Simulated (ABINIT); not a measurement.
# Beyond one shot: MgO (Periclase), part 2 of 3

Wanted: G0W0 and self-consistent gaps of MgO (Periclase), with the cost of the cycles.

ABINIT 10.8.3; PBE and many-body steps on it, plane waves. Known limits of the many-body steps: not at the basis limit.

So far. Step 4 (G0W0): The gap on the mesh goes from 4.73 eV to 6.99 eV, a correction of +2.26 eV. Step 5 (QSGW, cycle 1): Against G0W0 in ABINIT (6×6×6 mesh, 94 bands, screening to 217.7 eV, Godby-Needs plasmon pole), the gap moves by +0.479 eV.

The database entry behind the starting cell differs from later determinations by our own check (about 0.1 % long), so it need not match the best structure at ambient conditions.

### Step 6. Screening, 6×6×6 mesh, 94 bands, screening to 217.7 eV

This step: RPA screening on PBE, plane waves, norm-conserving pseudopotentials.

File run.abi:

```
acell 3*1.0 Angstrom
rprim 
  -0.000000000000 2.108500000000 2.108500000000
  2.108500000000 0.000000000000 2.108500000000
  2.108500000000 2.108500000000 0.000000000000
ntypat 2
znucl 12 8
natom 2
typat 1 2
xred 
  0.000000000000 0.000000000000 0.000000000000
  0.500000000000 0.500000000000 0.500000000000
pp_dirpath "pseudos"
pseudos "Mg.upf, O.upf"
ecut 38
ngkpt 6 6 6
nshiftk 1
shiftk 0 0 0
kptopt 1
chksymbreak 0
istwfk *1
occopt 1
irdwfk 1
optdriver 3
nband 94
ecuteps 8
inclvkb 2
awtr 1
symchi 1
gwcalctyp 28
mbpt_sciss 3.277 eV
nqptdm 1
qptdm 
  0 0 0
indata_prefix "in"
outdata_prefix "out"
tmpdata_prefix "tmp"
```

Launch:

```sh
$ OMP_NUM_THREADS=1 mpirun -n 4 abinit run.abi > log
```

Output:

```text
.Version 10.8.3 of ABINIT. v10.8.2 released Aug 2026.

 Symmetries : space group Fm -3 m (#225); Bravais cF (face-center cubic)
[... echo of the input left out ...]
== DATASET  1 ==================================================================
-   mpi_nproc: 4, omp_nthreads: 1 (-1 if OMP is not activated)

--- !DatasetInfo
iteration_state: {dtset: 1, }
dimensions: {natom: 2, nkpt: 16, mband: 94, nsppol: 1, nspinor: 1, nspden: 1, mpw: 1430, }
cutoff_energies: {ecut:  38.0, pawecutdg:  -1.0, }
electrons: {nelect:   1.60000000E+01, charge:   0.00000000E+00, occopt:   1.00000000E+00, tsmear:   1.00000000E-02, }

 SCREENING: Calculation of the susceptibility and dielectric matrices

 Based on a program developped by R.W. Godby, V. Olevano, G. Onida, and L. Reining.
 Incorporated in ABINIT by V. Olevano, G.-M. Rignanese, and M. Torrent.
.Using double precision arithmetic ; gwpc =  8

[... cell and pseudopotentials left out ...]
--------------------------------------------------------------------------------

 ==== K-mesh for the wavefunctions ====
 Number of points in the irreducible wedge :    16
[... list of points left out ...]
 Together with 48 symmetry operations and time-reversal symmetry
 yields   216 points in the full Brillouin Zone.

 ==== Q-mesh for the screening function ====
 Number of points in the irreducible wedge :    16
[... list of points left out ...]
 Together with 48 symmetry operations and time-reversal symmetry
 yields   216 points in the full Brillouin Zone.

 setmesh: FFT mesh size selected  =    24x   24x   24
          total number of points  =        13824

 vcoul_init : cutoff-mode = AUXILIARY_FUNCTION
 q-points for optical limit:   1
     1)      0.000010    0.000020    0.000030

 Dielectric matrix will be calculated only for some
 selected q points provided by the user through the input variables
 nqptdm and qptdm

- screening: taking advantage of time-reversal symmetry
- Maximum band index for partially occupied states nbvw = 8
- Remaining bands to be divided among processors   nbcw = 86
- Number of bands treated by each node ~21

 rdqps: reading QP wavefunctions of the previous step
        looking for file in_QPS
 file not found, 1st iteration initialized with KS eigenelements

 screening : performing a first self-consistency
 update of the energies in W by a scissor operator
 applying a scissor operator of [eV] :   3.277

 Number of electrons calculated from density =   16.0000; Expected =   16.0000
 average of density, n =  0.126466
 r_s =    1.2359
 omega_plasma =   34.3038 [eV]

 calculating chi0 at frequencies [eV] :
  1    0.000000E+00    0.000000E+00
  2    0.000000E+00    3.430377E+01

--------------------------------------------------------------------------------
  q-point number  1        q = ( 0.000000, 0.000000, 0.000000) [r.l.u.]
--------------------------------------------------------------------------------
[... chi0 elements left out ...]
 For q-point:  0.000010 0.000020 0.000030
  dielectric constant =   2.6053
  dielectric constant without local fields =   2.7590

  Average fulfillment of the sum rule on Im[epsilon] for q-point    1 :     74.96  [%]
[... wings left out ...]
== END DATASET(S) ==============================================================
================================================================================

 -outvars: echo values of variables after computation  --------
           etotal      0.0000000000E+00
            nband          94
             nkpt          16
          spgroup         225
 [... the other variables as echoed above ...]

 Calculation completed.
```

The job ended after 4.1 s (4 MPI ranks of Arm Neoverse V1, shared host; peak memory 0.61 GiB).

Numbers from this step:

| Quantity | Value |
| --- | --- |
| ε∞ with local fields, on this mesh, along the program's q direction | 2.605 |
| the same without local fields | 2.759 |
| plasma frequency | 34.30 eV |
| plane waves in the screening matrix | 137 |

This screening uses the functional's bands under a rigid shift, the mean opening of the cycle before.

### Step 7. Screening, 6×6×6 mesh, 94 bands, screening to 217.7 eV

This step: RPA screening on PBE from quasiparticle energies and orbitals, plane waves, norm-conserving pseudopotentials.

Changes to run.abi since step 6:

```diff
@@ -29,7 +29,21 @@
 symchi 1
+irdqps 1
 gwcalctyp 28
-mbpt_sciss 3.277 eV
-nqptdm 1
+nqptdm 15
 qptdm 
-  0 0 0
+  0.1666666667 0.0000000000 0.0000000000
+  0.3333333333 0.0000000000 0.0000000000
+  0.5000000000 0.0000000000 0.0000000000
+  0.1666666667 0.1666666667 0.0000000000
+  0.3333333333 0.1666666667 0.0000000000
+  0.5000000000 0.1666666667 0.0000000000
+  -0.3333333333 0.1666666667 0.0000000000
+  -0.1666666667 0.1666666667 0.0000000000
+  0.3333333333 0.3333333333 0.0000000000
+  0.5000000000 0.3333333333 0.0000000000
+  -0.3333333333 0.3333333333 0.0000000000
+  0.5000000000 0.5000000000 0.0000000000
+  0.5000000000 0.3333333333 0.1666666667
+  -0.3333333333 0.3333333333 0.1666666667
+  -0.3333333333 0.5000000000 0.1666666667
 indata_prefix "in"
```

File mrgscr.stdin:

```
2
merged
q0_SCR
out_SCR
1
```

Launch:

```sh
$ OMP_NUM_THREADS=1 mpirun -n 4 abinit run.abi > log; mrgscr < mrgscr.stdin
```

Output:

```text
.Version 10.8.3 of ABINIT. v10.8.2 released Aug 2026.

 Symmetries : space group Fm -3 m (#225); Bravais cF (face-center cubic)
[... echo of the input left out ...]
== DATASET  1 ==================================================================
-   mpi_nproc: 4, omp_nthreads: 1 (-1 if OMP is not activated)

--- !DatasetInfo
iteration_state: {dtset: 1, }
dimensions: {natom: 2, nkpt: 16, mband: 94, nsppol: 1, nspinor: 1, nspden: 1, mpw: 1430, }
cutoff_energies: {ecut:  38.0, pawecutdg:  -1.0, }
[...]
q-point number  1        q = ( 0.166667, 0.000000, 0.000000) [r.l.u.]
--------------------------------------------------------------------------------
[... chi0 elements left out ...]
  Average fulfillment of the sum rule on Im[epsilon] for q-point    2 :     97.01  [%]

--------------------------------------------------------------------------------
  q-point number  2        q = ( 0.333333, 0.000000, 0.000000) [r.l.u.]
--------------------------------------------------------------------------------
[... chi0 elements left out ...]
  Average fulfillment of the sum rule on Im[epsilon] for q-point    3 :     89.22  [%]

 [... 13 further q-points ...]
```

The job ended after 69 s (4 MPI ranks; peak memory 0.76 GiB; 4.6 min of CPU time).

This step gave:

* plasma frequency: 34.30 eV
* plane waves in the screening matrix: 137

This screening reads the quasiparticle levels of the cycle before.

### Step 8. QSGW, cycle 2

The corrected levels of the last cycle go back in.

This step: QSGW on PBE, plane waves, norm-conserving pseudopotentials.

Changes to run.abi since step 7:

```diff
@@ -23,12 +23,10 @@
 irdwfk 1
-optdriver 3
+optdriver 4
 nband 94
-ecuteps 8
-inclvkb 2
-awtr 1
-symchi 1
-irdqps 1
 gwcalctyp 28
-nqptdm 15
-qptdm 
+ecutsigx 38
+symsigma 0
+nkptgw 16
+kptgw 
+  0.0000000000 0.0000000000 0.0000000000
   0.1666666667 0.0000000000 0.0000000000
@@ -48,2 +46,24 @@
   -0.3333333333 0.5000000000 0.1666666667
+bdgw 
+  1 15
+  1 15
+  1 15
+  1 15
+  1 15
+  1 15
+  1 15
+  1 15
+  1 15
+  1 15
+  1 15
+  1 15
+  1 15
+  1 15
+  1 15
+  1 15
+ecuteps 8
+irdscr 1
+ppmodel 1
+irdqps 1
+rhoqpmix 0.3
 indata_prefix "in"
```

Launch:

```sh
$ OMP_NUM_THREADS=1 mpirun -n 4 abinit run.abi > log
```

Output:

```text
.Version 10.8.3 of ABINIT. v10.8.2 released Aug 2026.

 Symmetries : space group Fm -3 m (#225); Bravais cF (face-center cubic)
[... echo of the input left out ...]
== DATASET  1 ==================================================================
-   mpi_nproc: 4, omp_nthreads: 1 (-1 if OMP is not activated)

--- !DatasetInfo
iteration_state: {dtset: 1, }
dimensions: {natom: 2, nkpt: 16, mband: 94, nsppol: 1, nspinor: 1, nspden: 1, mpw: 1430, }
cutoff_energies: {ecut:  38.0, pawecutdg:  -1.0, }
[...]
.  kptgw no:  3; Maximum DeltaE = (   3.813   1.296) for band index:  1
[...]
.  kptgw no: 15; Maximum DeltaE = (   9.175   4.458) for band index:  1
.  kptgw no: 16; Maximum DeltaE = (   9.210   2.937) for band index:  1

== END DATASET(S) ==============================================================
================================================================================

 -outvars: echo values of variables after computation  --------
           etotal      0.0000000000E+00
            nband          94
             nkpt          16
          spgroup         225
 [... the other variables as echoed above ...]

 Calculation completed.
```

Run time: 9.5 min. Hardware: 4 MPI ranks; peak memory 1 GiB; 38 min of CPU time.

This step gave:

- quasiparticle gap on the mesh: 7.933 eV
- gap of the density functional on the mesh: 4.733 eV
- k of the valence top: 0, 0, 0
- k of the conduction bottom: 0, 0, 0
- least direct quasiparticle gap on the computed points: 7.933 eV

Against the cycle before, the gap moves by +0.460 eV.

### Step 9. Screening, 6×6×6 mesh, 94 bands, screening to 217.7 eV

This step: RPA screening on PBE, plane waves, norm-conserving pseudopotentials.

File run.abi:

```
acell 3*1.0 Angstrom
rprim 
  -0.000000000000 2.108500000000 2.108500000000
  2.108500000000 0.000000000000 2.108500000000
  2.108500000000 2.108500000000 0.000000000000
ntypat 2
znucl 12 8
natom 2
typat 1 2
xred 
  0.000000000000 0.000000000000 0.000000000000
  0.500000000000 0.500000000000 0.500000000000
pp_dirpath "pseudos"
pseudos "Mg.upf, O.upf"
ecut 38
ngkpt 6 6 6
nshiftk 1
shiftk 0 0 0
kptopt 1
chksymbreak 0
istwfk *1
occopt 1
irdwfk 1
optdriver 3
nband 94
ecuteps 8
inclvkb 2
awtr 1
symchi 1
gwcalctyp 28
mbpt_sciss 3.772 eV
nqptdm 1
qptdm 
  0 0 0
indata_prefix "in"
outdata_prefix "out"
tmpdata_prefix "tmp"
```

Output:

```text
.Version 10.8.3 of ABINIT. v10.8.2 released Aug 2026.

 Symmetries : space group Fm -3 m (#225); Bravais cF (face-center cubic)
[... echo of the input left out ...]
== DATASET  1 ==================================================================
-   mpi_nproc: 4, omp_nthreads: 1 (-1 if OMP is not activated)

--- !DatasetInfo
iteration_state: {dtset: 1, }
dimensions: {natom: 2, nkpt: 16, mband: 94, nsppol: 1, nspinor: 1, nspden: 1, mpw: 1430, }
cutoff_energies: {ecut:  38.0, pawecutdg:  -1.0, }
[...]
[... chi0 elements left out ...]
 For q-point:  0.000010 0.000020 0.000030
  dielectric constant =   2.5575
  dielectric constant without local fields =   2.7043

  Average fulfillment of the sum rule on Im[epsilon] for q-point    1 :     75.48  [%]
[... wings left out ...]
== END DATASET(S) ==============================================================
================================================================================

 -outvars: echo values of variables after computation  --------
           etotal      0.0000000000E+00
            nband          94
             nkpt          16
          spgroup         225
 [... the other variables as echoed above ...]

 Calculation completed.
```

The job ended after 4.1 s (4 MPI ranks; peak memory 0.6 GiB; 16 s of CPU time).

This step gave:

| Quantity | Value |
| --- | --- |
| ε∞ with local fields, on this mesh, along the program's q direction | 2.558 |
| the same without local fields | 2.704 |
| plasma frequency | 34.30 eV |
| plane waves in the screening matrix | 137 |

This screening uses the functional's bands under a rigid shift, the mean opening of the cycle before.

### Step 10. Screening, 6×6×6 mesh, 94 bands, screening to 217.7 eV

This step: RPA screening on PBE from quasiparticle energies and orbitals, plane waves, norm-conserving pseudopotentials.

Changes to run.abi since step 9:

```diff
@@ -29,7 +29,21 @@
 symchi 1
+irdqps 1
 gwcalctyp 28
-mbpt_sciss 3.772 eV
-nqptdm 1
+nqptdm 15
 qptdm 
-  0 0 0
+  0.1666666667 0.0000000000 0.0000000000
+  0.3333333333 0.0000000000 0.0000000000
+  0.5000000000 0.0000000000 0.0000000000
+  0.1666666667 0.1666666667 0.0000000000
+  0.3333333333 0.1666666667 0.0000000000
+  0.5000000000 0.1666666667 0.0000000000
+  -0.3333333333 0.1666666667 0.0000000000
+  -0.1666666667 0.1666666667 0.0000000000
+  0.3333333333 0.3333333333 0.0000000000
+  0.5000000000 0.3333333333 0.0000000000
+  -0.3333333333 0.3333333333 0.0000000000
+  0.5000000000 0.5000000000 0.0000000000
+  0.5000000000 0.3333333333 0.1666666667
+  -0.3333333333 0.3333333333 0.1666666667
+  -0.3333333333 0.5000000000 0.1666666667
 indata_prefix "in"
```

mrgscr.stdin is that of step 7.

Launch:

```sh
$ OMP_NUM_THREADS=1 mpirun -n 4 abinit run.abi > log; mrgscr < mrgscr.stdin
```

Output:

```text
.Version 10.8.3 of ABINIT. v10.8.2 released Aug 2026.

 Symmetries : space group Fm -3 m (#225); Bravais cF (face-center cubic)
[... echo of the input left out ...]
== DATASET  1 ==================================================================
-   mpi_nproc: 4, omp_nthreads: 1 (-1 if OMP is not activated)

--- !DatasetInfo
iteration_state: {dtset: 1, }
dimensions: {natom: 2, nkpt: 16, mband: 94, nsppol: 1, nspinor: 1, nspden: 1, mpw: 1430, }
cutoff_energies: {ecut:  38.0, pawecutdg:  -1.0, }
[...]
q-point number  1        q = ( 0.166667, 0.000000, 0.000000) [r.l.u.]
--------------------------------------------------------------------------------
[... chi0 elements left out ...]
  Average fulfillment of the sum rule on Im[epsilon] for q-point    2 :     97.71  [%]

--------------------------------------------------------------------------------
  q-point number  2        q = ( 0.333333, 0.000000, 0.000000) [r.l.u.]
--------------------------------------------------------------------------------
[... chi0 elements left out ...]
  Average fulfillment of the sum rule on Im[epsilon] for q-point    3 :     89.69  [%]

 [... 13 further q-points ...]
```

Run time: 69 s. Hardware: 4 MPI ranks; peak memory 0.76 GiB; 4.6 min of CPU time.

This step gave:

| Item | Value |
| --- | --- |
| plasma frequency | 34.30 eV |
| plane waves in the screening matrix | 137 |

This screening reads the quasiparticle levels of the cycle before.

### Step 11. QSGW, cycle 3

This step: QSGW on PBE, plane waves, norm-conserving pseudopotentials.

Changes to run.abi since step 10:

```diff
@@ -23,12 +23,10 @@
 irdwfk 1
-optdriver 3
+optdriver 4
 nband 94
-ecuteps 8
-inclvkb 2
-awtr 1
-symchi 1
-irdqps 1
 gwcalctyp 28
-nqptdm 15
-qptdm 
+ecutsigx 38
+symsigma 0
+nkptgw 16
+kptgw 
+  0.0000000000 0.0000000000 0.0000000000
   0.1666666667 0.0000000000 0.0000000000
@@ -48,2 +46,24 @@
   -0.3333333333 0.5000000000 0.1666666667
+bdgw 
+  1 15
+  1 15
+  1 15
+  1 15
+  1 15
+  1 15
+  1 15
+  1 15
+  1 15
+  1 15
+  1 15
+  1 15
+  1 15
+  1 15
+  1 15
+  1 15
+ecuteps 8
+irdscr 1
+ppmodel 1
+irdqps 1
+rhoqpmix 0.3
 indata_prefix "in"
```

Launch:

```sh
$ OMP_NUM_THREADS=1 mpirun -n 4 abinit run.abi > log
```

Output:

```text
.Version 10.8.3 of ABINIT. v10.8.2 released Aug 2026.

 Symmetries : space group Fm -3 m (#225); Bravais cF (face-center cubic)
[... echo of the input left out ...]
== DATASET  1 ==================================================================
-   mpi_nproc: 4, omp_nthreads: 1 (-1 if OMP is not activated)

--- !DatasetInfo
iteration_state: {dtset: 1, }
dimensions: {natom: 2, nkpt: 16, mband: 94, nsppol: 1, nspinor: 1, nspden: 1, mpw: 1430, }
cutoff_energies: {ecut:  38.0, pawecutdg:  -1.0, }
[...]
.  kptgw no:  3; Maximum DeltaE = (   2.115   1.704) for band index:  1
[...]
.  kptgw no: 15; Maximum DeltaE = (  -5.308   2.500) for band index:  1
.  kptgw no: 16; Maximum DeltaE = (  -4.305   0.484) for band index:  1

== END DATASET(S) ==============================================================
================================================================================

 -outvars: echo values of variables after computation  --------
           etotal      0.0000000000E+00
            nband          94
             nkpt          16
          spgroup         225
 [... the other variables as echoed above ...]

 Calculation completed.
```

Elapsed: 9.5 min, on 4 MPI ranks; peak memory 1 GiB; 38 min of CPU time.

This step gave:

- quasiparticle gap on the mesh: 8.213 eV
- gap of the density functional on the mesh: 4.733 eV
- k of the valence top: 0, 0, 0
- k of the conduction bottom: 0, 0, 0
- least direct quasiparticle gap on the computed points: 8.213 eV

Against the cycle before, the gap moves by +0.280 eV.

### Step 12. Screening, 6×6×6 mesh, 94 bands, screening to 217.7 eV

This step: RPA screening on PBE, plane waves, norm-conserving pseudopotentials.

File run.abi:

```
acell 3*1.0 Angstrom
rprim 
  -0.000000000000 2.108500000000 2.108500000000
  2.108500000000 0.000000000000 2.108500000000
  2.108500000000 2.108500000000 0.000000000000
ntypat 2
znucl 12 8
natom 2
typat 1 2
xred 
  0.000000000000 0.000000000000 0.000000000000
  0.500000000000 0.500000000000 0.500000000000
pp_dirpath "pseudos"
pseudos "Mg.upf, O.upf"
ecut 38
ngkpt 6 6 6
nshiftk 1
shiftk 0 0 0
kptopt 1
chksymbreak 0
istwfk *1
occopt 1
irdwfk 1
optdriver 3
nband 94
ecuteps 8
inclvkb 2
awtr 1
symchi 1
gwcalctyp 28
mbpt_sciss 4.037 eV
nqptdm 1
qptdm 
  0 0 0
indata_prefix "in"
outdata_prefix "out"
tmpdata_prefix "tmp"
```

Output:

```text
.Version 10.8.3 of ABINIT. v10.8.2 released Aug 2026.

 Symmetries : space group Fm -3 m (#225); Bravais cF (face-center cubic)
[... echo of the input left out ...]
== DATASET  1 ==================================================================
-   mpi_nproc: 4, omp_nthreads: 1 (-1 if OMP is not activated)

--- !DatasetInfo
iteration_state: {dtset: 1, }
dimensions: {natom: 2, nkpt: 16, mband: 94, nsppol: 1, nspinor: 1, nspden: 1, mpw: 1430, }
cutoff_energies: {ecut:  38.0, pawecutdg:  -1.0, }
[...]
[... chi0 elements left out ...]
 For q-point:  0.000010 0.000020 0.000030
  dielectric constant =   2.5332
  dielectric constant without local fields =   2.6766

  Average fulfillment of the sum rule on Im[epsilon] for q-point    1 :     75.75  [%]
[... wings left out ...]
== END DATASET(S) ==============================================================
================================================================================

 -outvars: echo values of variables after computation  --------
           etotal      0.0000000000E+00
            nband          94
             nkpt          16
          spgroup         225
 [... the other variables as echoed above ...]

 Calculation completed.
```

The job ended after 4.2 s (4 MPI ranks; peak memory 0.6 GiB).

This step gave:

```
ε∞ with local fields, on this mesh, along the program's q direction : 2.533
the same without local fields                                       : 2.677
plasma frequency                                                    : 34.30 eV
plane waves in the screening matrix                                 : 137
```

This screening uses the functional's bands under a rigid shift, the mean opening of the cycle before.

(Part 2 of 3 ends here.)

[Paths, hosts, dates, memory and timing lines, banners, echoed tables and standing remarks are left out of the program output.]

[Logs are printed without paths, hosts, clocks, repeated set-up lines and the standing remarks that a program may print on its own settings, such as how far it seeks lower states.]

[Runs of the session that timed out or met a known fault of the program may be left out.]

[Hosts, paths, dates, database ids (printed as entryN), source tags and the programs' standing remarks are cut or masked in the printed files.]

[G0W0 gaps are taken among the corrected bands and points alone; a level outside them can change the order at an edge.]

[Where the unnamed code stands beside ABINIT at settings called matched, ABINIT's density can come from a denser mesh and the files from another edition; pairs whose starting gaps differed by over 0.03 eV were left out, so agreement reads better than it is.]
